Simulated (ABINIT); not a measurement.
# Li2O (Fm-3m): G0W0 in ABINIT against the k mesh

How does the gap of Li2O (Fm-3m) converge in the k mesh?

Program: ABINIT 10.8.3. Level of theory: LDA and many-body steps on it, plane waves. Results are calculated unless marked as measured.

### 1. The starting structure

The structure is cubic, space group Fm-3m (No. 225). The conventional cell has a = 4.610 Å, b = 4.610 Å, c = 4.610 Å, α = 90.00°, β = 90.00°, γ = 90.00°. Li has 4 O at 2.00 Å nearest. Nearest to O lie 8 Li at 2.00 Å. Farther neighbours and most contacts between anions are not listed.

The cell and positions come from the Crystallography Open Database and are kept as given unless a step says otherwise.

### 2. Empty states on the mesh, 4×4×4 mesh, 87 bands

This step: ABINIT 10.8.3; DFT, LDA, plane waves, norm-conserving pseudopotentials.

The sums over transitions need many empty states on a uniform mesh; this step solves for them.

File run.abi:

```
acell 3*1.0 Angstrom
rprim 
  0.000000000000 2.305000000000 2.305000000000
  2.305000000000 0.000000000000 2.305000000000
  2.305000000000 2.305000000000 0.000000000000
ntypat 2
znucl 3 8
natom 3
typat 1 1 2
xred 
  0.250000000000 0.250000000000 0.250000000000
  0.750000000000 0.750000000000 0.750000000000
  0.000000000000 0.000000000000 0.000000000000
pp_dirpath "pseudos"
pseudos "Li.upf, O.upf"
ecut 36
ngkpt 4 4 4
nshiftk 1
shiftk 0 0 0
kptopt 1
chksymbreak 0
irdden 1
istwfk *1
nband 87
prtvol 0
optdriver 6
gwr_task "HDIAGO"
paral_kgb 0
occopt 1
indata_prefix "in"
outdata_prefix "out"
tmpdata_prefix "tmp"
```

The run is started by

```bash
OMP_NUM_THREADS=1 mpirun -n 4 abinit run.abi > log
```

Numbers of over 12 decimals in the logs are rounded to 6 here.

Output:

```text
.Version 10.8.3 of ABINIT. v10.8.2 released Aug 2026.

 Symmetries : space group Fm -3 m (#225); Bravais cF (face-center cubic)
[... echo of the input left out ...]
== DATASET  1 ==================================================================
-   mpi_nproc: 4, omp_nthreads: 1 (-1 if OMP is not activated)

--- !DatasetInfo
iteration_state: {dtset: 1, }
dimensions: {natom: 3, nkpt: 8, mband: 87, nsppol: 1, nspinor: 1, nspden: 1, mpw: 1724, }
cutoff_energies: {ecut:  36.0, pawecutdg:  -1.0, }
[...]
Indirect band gap semiconductor
 Fundamental gap:     4.840 (eV)
   VBM:     0.575 (eV) at k: [ 0.0000E+00,  0.0000E+00,  0.0000E+00]
   CBM:     5.416 (eV) at k: [ 5.0000E-01,  5.0000E-01,  0.0000E+00]
 Direct gap:         5.307 (eV) at k: [ 0.0000E+00,  0.0000E+00,  0.0000E+00]

== END DATASET(S) ==============================================================
================================================================================

 -outvars: echo values of variables after computation  --------
           etotal      0.0000000000E+00
            nband          87
             nkpt           8
          spgroup         225
 [... the other variables as echoed above ...]

 Calculation completed.
```

Elapsed: 6.2 s, on 4 MPI ranks of Intel Xeon 6975P-C (Granite Rapids), shared host; peak memory 0.91 GiB.

This step gave:

| Property | Result |
| --- | --- |
| gap | 4.840 eV |
| k of the valence top | 0, 0, 0 |
| k of the conduction bottom | 0.5, 0.5, 0 |
| least direct gap | 5.307 eV |
| k points computed | 8 |
| lowest point of the top converged band, above the valence top | 109.9973 eV |

On this mesh the gap is 4.840 eV.

The density comes from a self-consistent run that is not shown.

### 3. Empty states on the mesh, 2×2×2 mesh, 28 bands

Edit run.abi of step 2 so:

```diff
@@ -16,3 +16,3 @@
 ecut 36
-ngkpt 4 4 4
+ngkpt 2 2 2
 nshiftk 1
@@ -21,10 +21,10 @@
 chksymbreak 0
+iscf -2
 irdden 1
 istwfk *1
-nband 87
+nband 28
+nbdbuf 4
+tolwfr 1e-09
+nstep 60
 prtvol 0
-optdriver 6
-gwr_task "HDIAGO"
-paral_kgb 0
-occopt 1
 indata_prefix "in"
```

Output:

```text
.Version 10.8.3 of ABINIT. v10.8.2 released Aug 2026.

 Symmetries : space group Fm -3 m (#225); Bravais cF (face-center cubic)
[... echo of the input left out ...]
== DATASET  1 ==================================================================
-   mpi_nproc: 4, omp_nthreads: 1 (-1 if OMP is not activated)
-    --> not optimal distribution: autoparal keyword recommended in input file <--

--- !DatasetInfo
iteration_state: {dtset: 1, }
dimensions: {natom: 3, nkpt: 3, mband: 28, nsppol: 1, nspinor: 1, nspden: 1, mpw: 1724, }
cutoff_energies: {ecut:  36.0, pawecutdg:  -1.0, }
[...]
0.44960    0.44960    0.71287    0.71287    0.71287    0.80282    0.80282    1.03605
   1.03605    1.03605    1.04509    1.20495    1.72840    1.72840    1.72840    1.80955
   1.80955    1.86131    1.86131    1.86131
 prteigrs : prtvol=0 or 1, do not print more k-points.

== END DATASET(S) ==============================================================
================================================================================

 -outvars: echo values of variables after computation  --------
            nband          28
             nkpt           3
          spgroup         225
 [... the other variables as echoed above ...]

 Calculation completed.
```

Run time: 2.1 s. Hardware: 4 MPI ranks; peak memory 0.07 GiB.

This step gave:

```
gap                                                           : 4.840 eV
k of the valence top                                          : 0, 0, 0
k of the conduction bottom                                    : 0.5, 0.5, 0
least direct gap                                              : 5.306 eV
k points computed                                             : 3
lowest point of the top converged band, above the valence top : 40.42 eV
```

On this mesh the gap is 4.840 eV.

### 4. Empty states on the mesh, 6×6×6 mesh, 28 bands

Edit run.abi of step 3 so:

```diff
@@ -16,3 +16,3 @@
 ecut 36
-ngkpt 2 2 2
+ngkpt 6 6 6
 nshiftk 1
```

Output:

```text
.Version 10.8.3 of ABINIT. v10.8.2 released Aug 2026.

 Symmetries : space group Fm -3 m (#225); Bravais cF (face-center cubic)
[... echo of the input left out ...]
== DATASET  1 ==================================================================
-   mpi_nproc: 4, omp_nthreads: 1 (-1 if OMP is not activated)

--- !DatasetInfo
iteration_state: {dtset: 1, }
dimensions: {natom: 3, nkpt: 16, mband: 28, nsppol: 1, nspinor: 1, nspden: 1, mpw: 1724, }
cutoff_energies: {ecut:  36.0, pawecutdg:  -1.0, }
[...]
0.44960    0.44960    0.71287    0.71287    0.71287    0.80282    0.80282    1.03605
   1.03605    1.03605    1.04509    1.20495    1.72840    1.72840    1.72840    1.80955
   1.80955    1.86131    1.86131    1.86131
 prteigrs : prtvol=0 or 1, do not print more k-points.

== END DATASET(S) ==============================================================
================================================================================

 -outvars: echo values of variables after computation  --------
            nband          28
             nkpt          16
          spgroup         225
 [... the other variables as echoed above ...]

 Calculation completed.
```

It took 3.5 s on 4 MPI ranks; peak memory 0.28 GiB.

Numbers from this step:

```
gap                                                           : 4.840 eV
k of the valence top                                          : 0, 0, 0
k of the conduction bottom                                    : 0.5, 0.5, 0
least direct gap                                              : 5.306 eV
k points computed                                             : 16
lowest point of the top converged band, above the valence top : 40.05 eV
```

On this mesh the gap is 4.840 eV.

### 5. Screening, 2×2×2 mesh, 24 bands, screening to 130.6 eV

The RPA dielectric matrix is built and inverted for each q.

This step: RPA screening on LDA, plane waves, norm-conserving pseudopotentials.

Edit run.abi of step 4 so:

```diff
@@ -16,3 +16,3 @@
 ecut 36
-ngkpt 6 6 6
+ngkpt 2 2 2
 nshiftk 1
@@ -21,10 +21,11 @@
 chksymbreak 0
-iscf -2
-irdden 1
 istwfk *1
-nband 28
-nbdbuf 4
-tolwfr 1e-09
-nstep 60
-prtvol 0
+occopt 1
+irdwfk 1
+optdriver 3
+nband 24
+ecuteps 4.8
+inclvkb 2
+awtr 1
+symchi 1
 indata_prefix "in"
```

Output:

```text
.Version 10.8.3 of ABINIT. v10.8.2 released Aug 2026.

 Symmetries : space group Fm -3 m (#225); Bravais cF (face-center cubic)
[... echo of the input left out ...]
== DATASET  1 ==================================================================
-   mpi_nproc: 4, omp_nthreads: 1 (-1 if OMP is not activated)

--- !DatasetInfo
iteration_state: {dtset: 1, }
dimensions: {natom: 3, nkpt: 3, mband: 24, nsppol: 1, nspinor: 1, nspden: 1, mpw: 1724, }
cutoff_energies: {ecut:  36.0, pawecutdg:  -1.0, }
electrons: {nelect:   1.20000000E+01, charge:   0.00000000E+00, occopt:   1.00000000E+00, tsmear:   1.00000000E-02, }

 SCREENING: Calculation of the susceptibility and dielectric matrices

 Based on a program developped by R.W. Godby, V. Olevano, G. Onida, and L. Reining.
 Incorporated in ABINIT by V. Olevano, G.-M. Rignanese, and M. Torrent.
.Using double precision arithmetic ; gwpc =  8

[... cell and pseudopotentials left out ...]
--------------------------------------------------------------------------------

 ==== K-mesh for the wavefunctions ====
 Number of points in the irreducible wedge :     3
[... list of points left out ...]
 Together with 48 symmetry operations and time-reversal symmetry
 yields     8 points in the full Brillouin Zone.

 ==== Q-mesh for the screening function ====
 Number of points in the irreducible wedge :     3
[... list of points left out ...]
 Together with 48 symmetry operations and time-reversal symmetry
 yields     8 points in the full Brillouin Zone.

 setmesh: FFT mesh size selected  =    24x   24x   24
          total number of points  =        13824

 vcoul_init : cutoff-mode = AUXILIARY_FUNCTION
 q-points for optical limit:   1
     1)      0.000010    0.000020    0.000030

- screening: taking advantage of time-reversal symmetry
- Maximum band index for partially occupied states nbvw = 6
- Remaining bands to be divided among processors   nbcw = 18
- Number of bands treated by each node ~4

 Number of electrons calculated from density =   12.0000; Expected =   12.0000
 average of density, n =  0.072601
 r_s =    1.4870
 omega_plasma =   25.9912 [eV]

 calculating chi0 at frequencies [eV] :
  1    0.000000E+00    0.000000E+00
  2    0.000000E+00    2.599121E+01

--------------------------------------------------------------------------------
  q-point number  1        q = ( 0.000000, 0.000000, 0.000000) [r.l.u.]
--------------------------------------------------------------------------------
[... chi0 elements left out ...]
 For q-point:  0.000010 0.000020 0.000030
  dielectric constant =   3.7796
  dielectric constant without local fields =   4.1274

  Average fulfillment of the sum rule on Im[epsilon] for q-point    1 :     31.33  [%]
[... wings left out ...]
  q-point number  2        q = ( 0.500000, 0.000000, 0.000000) [r.l.u.]
--------------------------------------------------------------------------------
[... chi0 elements left out ...]
  Average fulfillment of the sum rule on Im[epsilon] for q-point    2 :     47.30  [%]

 [... 1 further q-points ...]
```

Wall time 1.6 s (4 MPI ranks); peak memory 0.08 GiB.

Numbers from this step:

| Quantity | Value |
| --- | --- |
| ε∞ with local fields, on this mesh, along the program's q direction | 3.780 |
| the same without local fields | 4.127 |
| plasma frequency | 25.99 eV |
| plane waves in the screening matrix | 65 |

Local fields lower ε∞ by 8 %. On a Γ-centred mesh this coarse the value itself is usually too large, while a short band sum pulls it down.

### 6. 2×2×2

This step: G0W0 on LDA, plane waves, norm-conserving pseudopotentials.

Edit run.abi of step 5 so:

```diff
@@ -24,8 +24,17 @@
 irdwfk 1
-optdriver 3
+optdriver 4
 nband 24
+gwcalctyp 0
+ecutsigx 36
+symsigma 1
+nkptgw 2
+kptgw 
+  0.0000000000 0.0000000000 0.0000000000
+  0.5000000000 0.5000000000 0.0000000000
+bdgw 
+  4 10
+  5 9
 ecuteps 4.8
-inclvkb 2
-awtr 1
-symchi 1
+irdscr 1
+ppmodel 1
 indata_prefix "in"
```

Output:

```text
.Version 10.8.3 of ABINIT. v10.8.2 released Aug 2026.

 Symmetries : space group Fm -3 m (#225); Bravais cF (face-center cubic)
[... echo of the input left out ...]
== DATASET  1 ==================================================================
-   mpi_nproc: 4, omp_nthreads: 1 (-1 if OMP is not activated)

--- !DatasetInfo
iteration_state: {dtset: 1, }
dimensions: {natom: 3, nkpt: 3, mband: 24, nsppol: 1, nspinor: 1, nspden: 1, mpw: 1724, }
cutoff_energies: {ecut:  36.0, pawecutdg:  -1.0, }
electrons: {nelect:   1.20000000E+01, charge:   0.00000000E+00, occopt:   1.00000000E+00, tsmear:   1.00000000E-02, }

 SIGMA: Calculation of the GW corrections

 Based on a program developped by R.W. Godby, V. Olevano, G. Onida, and L. Reining.
 Incorporated in ABINIT by V. Olevano, G.-M. Rignanese, and M. Torrent.
.Using double precision arithmetic ; gwpc =  8

[... cell and pseudopotentials left out ...]
--------------------------------------------------------------------------------

 ==== K-mesh for the wavefunctions ====
 Number of points in the irreducible wedge :     3
[... list of points left out ...]
 Together with 48 symmetry operations and time-reversal symmetry
 yields     8 points in the full Brillouin Zone.

 ==== Q-mesh for screening function ====
 Number of points in the irreducible wedge :     3
[... list of points left out ...]
 Together with 48 symmetry operations and time-reversal symmetry
 yields     8 points in the full Brillouin Zone.

 vcoul_init : cutoff-mode = AUXILIARY_FUNCTION
 q-points for optical limit:   1
     1)      0.000010    0.000020    0.000030
 setmesh: FFT mesh size selected  =    36x   36x   36
          total number of points  =        46656

 Number of electrons calculated from density =   12.0000; Expected =   12.0000
 average of density, n =  0.072601
 r_s =    1.4870
 omega_plasma =   25.9912 [eV]

 === KS Band Gaps ===
  >>>> For spin  1
   Minimum direct gap =   5.3066 [eV], located at k-point      :   0.0000  0.0000  0.0000
   Fundamental gap    =   4.8404 [eV], Top of valence bands at :   0.0000  0.0000  0.0000
                                       Bottom of conduction at :   0.5000  0.5000  0.0000
 SIGMA fundamental parameters:
 PLASMON POLE MODEL  1
 number of plane-waves for SigmaX                 1687
 number of plane-waves for SigmaC and W             65
 number of plane-waves for wavefunctions          1687
 number of bands                                    24
 number of independent spin polarizations            1
 number of spinorial components                      1
 number of k-points in IBZ                           3
 number of q-points in IBZ                           3
 number of symmetry operations                      48
 number of k-points in BZ                            8
 number of q-points in BZ                            8
 number of frequencies for dSigma/dE                 9
 frequency step for dSigma/dE [eV]                0.25
 number of omega for Sigma on real axis              0
 max omega for Sigma on real axis  [eV]           0.00
 zcut for avoiding poles [eV]                     0.10

 EPSILON^-1 parameters (SCR file):
 dimension of the eps^-1 matrix on file             65
 dimension of the eps^-1 matrix used                65
 number of plane-waves for wavefunctions          1687
 number of bands                                    24
 number of q-points in IBZ                           3
 number of frequencies                               2
 number of real frequencies                          1
 number of imag frequencies                          1

 matrix elements of self-energy operator (all in [eV])

 Perturbative Calculation

--- !SelfEnergy_ee
iteration_state: {dtset: 1, }
kpoint     : [   0.000,    0.000,    0.000, ]
spin       : 1
KS_gap     :    5.307
QP_gap     :    7.411
Delta_QP_KS:    2.104
data: !SigmaeeData |
     Band     E0 <VxcDFT>   SigX SigC(E0)      Z dSigC/dE  Sig(E)    E-E0       E
        4   0.575 -19.154 -24.351   4.583   0.791  -0.264 -19.640  -0.486   0.089
        5   0.575 -19.154 -24.351   4.583   0.791  -0.264 -19.640  -0.486   0.089
        6   0.575 -19.154 -24.351   4.583   0.791  -0.264 -19.640  -0.486   0.089
        7   5.882 -10.823  -5.531  -3.375   0.844  -0.185  -9.204   1.618   7.500
        8  12.234  -9.699  -3.282  -3.612   0.859  -0.165  -7.291   2.408  14.643
        9  12.234  -9.699  -3.282  -3.612   0.859  -0.165  -7.291   2.408  14.643
[...]
--- !SelfEnergy_ee
iteration_state: {dtset: 1, }
kpoint     : [   0.500,    0.500,    0.000, ]
spin       : 1
KS_gap     :    6.272
QP_gap     :    8.508
Delta_QP_KS:    2.235
data: !SigmaeeData |
     Band     E0 <VxcDFT>   SigX SigC(E0)      Z dSigC/dE  Sig(E)    E-E0       E
[...]
7   5.416  -8.545  -3.284  -3.391   0.853  -0.172  -6.950   1.595   7.011
        8  13.891 -12.917  -6.003  -3.829   0.815  -0.227 -10.402   2.515  16.407
        9  13.891 -12.917  -6.003  -3.829   0.815  -0.227 -10.402   2.515  16.407

== END DATASET(S) ==============================================================
================================================================================

 -outvars: echo values of variables after computation  --------
           etotal      0.0000000000E+00
            nband          24
             nkpt           3
          spgroup         225
 [... the other variables as echoed above ...]

 Calculation completed.
```

Run time: 1.9 s. Hardware: 4 MPI ranks; peak memory 0.11 GiB; 6.4 s of CPU time.

Numbers from this step:

```yaml
g0w0_gap_on_the_points_computed: 6.922 eV
starting_gap_on_the_mesh: 4.840 eV
k_of_the_valence_top: 0, 0, 0
k_of_the_conduction_bottom: 0.5, 0.5, 0
z_at_the_valence_top: 0.791
z_at_the_conduction_bottom: 0.853
least_direct_g0w0_gap_on_the_computed_points: 7.411 eV
```

### 7. Screening, 4×4×4 mesh, 24 bands, screening to 130.6 eV

This step: RPA screening on LDA, plane waves, norm-conserving pseudopotentials.

Edit run.abi of step 6 so:

```diff
@@ -16,3 +16,3 @@
 ecut 36
-ngkpt 2 2 2
+ngkpt 4 4 4
 nshiftk 1
@@ -24,17 +24,8 @@
 irdwfk 1
-optdriver 4
+optdriver 3
 nband 24
-gwcalctyp 0
-ecutsigx 36
-symsigma 1
-nkptgw 2
-kptgw 
-  0.0000000000 0.0000000000 0.0000000000
-  0.5000000000 0.5000000000 0.0000000000
-bdgw 
-  4 10
-  5 9
 ecuteps 4.8
-irdscr 1
-ppmodel 1
+inclvkb 2
+awtr 1
+symchi 1
 indata_prefix "in"
```

Output:

```text
.Version 10.8.3 of ABINIT. v10.8.2 released Aug 2026.

 Symmetries : space group Fm -3 m (#225); Bravais cF (face-center cubic)
[... echo of the input left out ...]
== DATASET  1 ==================================================================
-   mpi_nproc: 4, omp_nthreads: 1 (-1 if OMP is not activated)

--- !DatasetInfo
iteration_state: {dtset: 1, }
dimensions: {natom: 3, nkpt: 8, mband: 24, nsppol: 1, nspinor: 1, nspden: 1, mpw: 1724, }
cutoff_energies: {ecut:  36.0, pawecutdg:  -1.0, }
electrons: {nelect:   1.20000000E+01, charge:   0.00000000E+00, occopt:   1.00000000E+00, tsmear:   1.00000000E-02, }

 SCREENING: Calculation of the susceptibility and dielectric matrices

 Based on a program developped by R.W. Godby, V. Olevano, G. Onida, and L. Reining.
 Incorporated in ABINIT by V. Olevano, G.-M. Rignanese, and M. Torrent.
.Using double precision arithmetic ; gwpc =  8

[... cell and pseudopotentials left out ...]
--------------------------------------------------------------------------------

 ==== K-mesh for the wavefunctions ====
 Number of points in the irreducible wedge :     8
[... list of points left out ...]
 Together with 48 symmetry operations and time-reversal symmetry
 yields    64 points in the full Brillouin Zone.

 ==== Q-mesh for the screening function ====
 Number of points in the irreducible wedge :     8
[... list of points left out ...]
 Together with 48 symmetry operations and time-reversal symmetry
 yields    64 points in the full Brillouin Zone.

 setmesh: FFT mesh size selected  =    24x   24x   24
          total number of points  =        13824

 vcoul_init : cutoff-mode = AUXILIARY_FUNCTION
 q-points for optical limit:   1
     1)      0.000010    0.000020    0.000030

- screening: taking advantage of time-reversal symmetry
- Maximum band index for partially occupied states nbvw = 6
- Remaining bands to be divided among processors   nbcw = 18
- Number of bands treated by each node ~4

 Number of electrons calculated from density =   12.0000; Expected =   12.0000
 average of density, n =  0.072601
 r_s =    1.4870
 omega_plasma =   25.9912 [eV]

 calculating chi0 at frequencies [eV] :
  1    0.000000E+00    0.000000E+00
  2    0.000000E+00    2.599121E+01

--------------------------------------------------------------------------------
  q-point number  1        q = ( 0.000000, 0.000000, 0.000000) [r.l.u.]
--------------------------------------------------------------------------------
[... chi0 elements left out ...]
 For q-point:  0.000010 0.000020 0.000030
  dielectric constant =   2.8197
  dielectric constant without local fields =   3.0526

  Average fulfillment of the sum rule on Im[epsilon] for q-point    1 :     31.96  [%]
[... wings left out ...]
  q-point number  2        q = ( 0.250000, 0.000000, 0.000000) [r.l.u.]
--------------------------------------------------------------------------------
[... chi0 elements left out ...]
  Average fulfillment of the sum rule on Im[epsilon] for q-point    2 :     55.36  [%]

 [... 6 further q-points ...]
```

Elapsed: 2.8 s, on 4 MPI ranks; peak memory 0.1 GiB.

This step gave:

* ε∞ with local fields, on this mesh, along the program's q direction: 2.820
* the same without local fields: 3.053
* plasma frequency: 25.99 eV
* plane waves in the screening matrix: 65

(Continued in part 2 of 2.)

[Paths, hosts, dates, memory and timing lines, banners, echoed tables and standing remarks are left out of the program output.]

[Logs are printed without paths, hosts, clocks, repeated set-up lines and the standing remarks that a program may print on its own settings, such as how far it seeks lower states.]

[Runs of the session that timed out or met a known fault of the program may be left out.]

[Hosts, paths, dates, database ids (printed as entryN), source tags and the programs' standing remarks are cut or masked in the printed files.]

[G0W0 gaps are taken among the corrected bands and points alone; a level outside them can change the order at an edge.]

[Where the unnamed code stands beside ABINIT at settings called matched, ABINIT's density can come from a denser mesh and the files from another edition; pairs whose starting gaps differed by over 0.03 eV were left out, so agreement reads better than it is.]
